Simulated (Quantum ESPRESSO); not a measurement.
## BaFeO3: the choice of form of the Hubbard term

One start of BaFeO3 is run at each rung of the form of the Hubbard term.

Program: Quantum ESPRESSO 7.5. Level of theory: PBE with U = 4.5 eV on Fe d (atomic projectors); plane waves with GBRV 1.5 PBE potentials, no spin-orbit coupling (settings of the first rung). Results are calculated unless marked as measured.

This is a report of a sequence of runs, with most program output left out.

The database entry behind the starting cell differs from later determinations by our own check (an axis about 1.3 % long against later determinations), so it need not match the best structure at ambient conditions.

### Step 1. The structure

The structure is cubic, space group Pm-3m (No. 221). Conventional cell: a = 4.020 Å, b = 4.020 Å, c = 4.020 Å, α = 90.00°, β = 90.00°, γ = 90.00°. Nearest to Ba lie 12 O at 2.84 Å. Fe has 6 O at 2.01 Å nearest. Nearest to O lie 2 Fe at 2.01 Å and 4 Ba at 2.84 Å. Farther neighbours and most contacts between anions are not listed.

The cell comes from the Crystallography Open Database.

### Step 2. Rung 1, start ferro +

Contents of pw.in:

```
&CONTROL
  calculation = 'scf'
  prefix = 'pwscf'
  outdir = './tmp'
  pseudo_dir = './pseudo'
  disk_io = 'nowf'
/
&SYSTEM
  ibrav = 0
  nat = 5
  ntyp = 3
  ecutwfc = 40
  ecutrho = 280
  nbnd = 33
  occupations = 'smearing'
  smearing = 'fd'
  degauss = 0.00367493
  nspin = 2
  starting_magnetization(1) = 0
  starting_magnetization(2) = 0.25
  starting_magnetization(3) = 0
/
&ELECTRONS
  conv_thr = 1d-08
  electron_maxstep = 150
  mixing_beta = 0.3
/
ATOMIC_SPECIES
Ba    137.3270 ba_pbe_v1.uspp.F.UPF
Fe     55.8450 fe_pbe_v1.5.uspp.F.UPF
O      15.9990 o_pbe_v1.2.uspp.F.UPF
CELL_PARAMETERS bohr
   7.5966990210    0.0000000000    0.0000000000
   0.0000000000    7.5966990210    0.0000000000
   0.0000000000    0.0000000000    7.5966990210
ATOMIC_POSITIONS crystal
Ba      0.0000000000    0.0000000000    0.0000000000
Fe      0.5000000000    0.5000000000    0.5000000000
O       0.5000000000    0.5000000000    0.0000000000
O       0.0000000000    0.5000000000    0.5000000000
O       0.5000000000    0.0000000000    0.5000000000
K_POINTS automatic
6 6 6 0 0 0
HUBBARD {atomic}
U Fe-3d 4.5000
```

Started as:

```bash
$ OMP_NUM_THREADS=1 mpirun -n 2 pw.x -nk 2 -in pw.in > pw.out
```

Wall time 54 s (2 MPI ranks of Arm Neoverse N1, shared host); peak memory 0.43 GiB; 1.8 min of CPU time.

Spin moment in the atom's sphere by atom:

```tsv
atom	spin moment in the atom's sphere (μB)
Ba1	0.01
Fe2	3.65
O3	0.05
O4	0.05
O5	0.05
```

Numbers from this step:

```yaml
magnetization: 4.145 μB
final_state: ferromagnetic
```

### Step 3. Rung 2, start ferro +

Edit pw.in of step 2 so:

```diff
@@ -43,3 +43,3 @@
 6 6 6 0 0 0
-HUBBARD {atomic}
+HUBBARD {norm-atomic}
 U Fe-3d 4.5000
```

The job ended after 56 s (2 MPI ranks; peak memory 0.43 GiB).

Spin moment in the atom's sphere by atom:

```tsv
atom	spin moment in the atom's sphere (μB)
Ba1	0.01
Fe2	3.65
O3	0.05
O4	0.05
O5	0.05
```

Read from the output:

```yaml
magnetization: 4.145 μB
final_state: ferromagnetic
```

### Step 4. Rung 3, start ferro +

Edit pw.in of step 3 so:

```diff
@@ -43,3 +43,3 @@
 6 6 6 0 0 0
-HUBBARD {norm-atomic}
+HUBBARD {ortho-atomic}
 U Fe-3d 4.5000
```

Wall time 49 s (2 MPI ranks); peak memory 0.43 GiB; 97 s of CPU time.

Numbers from this step:

```yaml
magnetization: 4.195 μB
final_state: ferromagnetic
largest_moment: 3.708 μB
```

### Step 5. Rung 4, start ferro +

Edit pw.in of step 4 so:

```diff
@@ -43,3 +43,4 @@
 6 6 6 0 0 0
-HUBBARD {ortho-atomic}
-U Fe-3d 4.5000
+HUBBARD {atomic}
+U Fe-3d 5.4000
+J0 Fe-3d 0.9000
```

It took 52 s on 2 MPI ranks; peak memory 0.43 GiB; 1.7 min of CPU time.

This step gave:

| Property | Result |
| --- | --- |
| magnetization | 4.156 μB |
| final state | ferromagnetic |
| largest moment | 3.837 μB |

### Step 6. Rung 5, start ferro +

Edit pw.in of step 5 so:

```diff
@@ -45,2 +45,2 @@
 U Fe-3d 5.4000
-J0 Fe-3d 0.9000
+J Fe-3d 0.9000
```

Wall time 52 s (2 MPI ranks); peak memory 0.43 GiB; 1.7 min of CPU time.

Numbers from this step:

```yaml
magnetization: 4.142 μB
final_state: ferromagnetic
largest_moment: 3.643 μB
```

### Step 7. The rungs together

Ladder, by row:

```tsv
rung	U	state from the first start	moment, first (μB)	CPU time (s)
1	Fe d U 4.5 Dudarev atomic	ferromagnetic	3.654	108.2
2	Fe d U 4.5 Dudarev norm-atomic	ferromagnetic	3.654	110.9
3	Fe d U 4.5 Dudarev ortho-atomic	ferromagnetic	3.708	97.43
4	Fe d U 5.4 J 0.9 with J0 atomic	ferromagnetic	3.837	104.2
5	Fe d U 5.4 J 0.9 Liechtenstein atomic	ferromagnetic	3.643	103.3
```

### Step 8. Results

```json
{
 "range of the largest moment, first start": "3.64 to 3.84 μB",
 "range of CPU time": "97 s to 1.8 min"
}
```

**Reading.** At one U the projectors alone (rungs 1, 2 and 3) move the moment of the first start from 3.654 to 3.708 μB. The last rungs raise U by J and add J in two forms, which give 3.84 and 3.64 μB. The smearing term is large for its width, so states at the Fermi level are partly filled: at this level the cell is a metal or has a gap of a few widths at most.

[Logs and program files are shortened in this print: banners, set-up blocks, solver, clock and traceback lines can be left out without a mark of their own.]

[Logs are printed without paths, hosts, clocks, repeated set-up lines and the standing remarks that a program may print on its own settings, such as how far it seeks lower states.]

[Hosts, paths, dates, database ids (printed as entryN), source tags and the programs' standing remarks are cut or masked in the printed files.]

[Where a cell is said to come from a database of computed structures, the database is the Materials Project.]
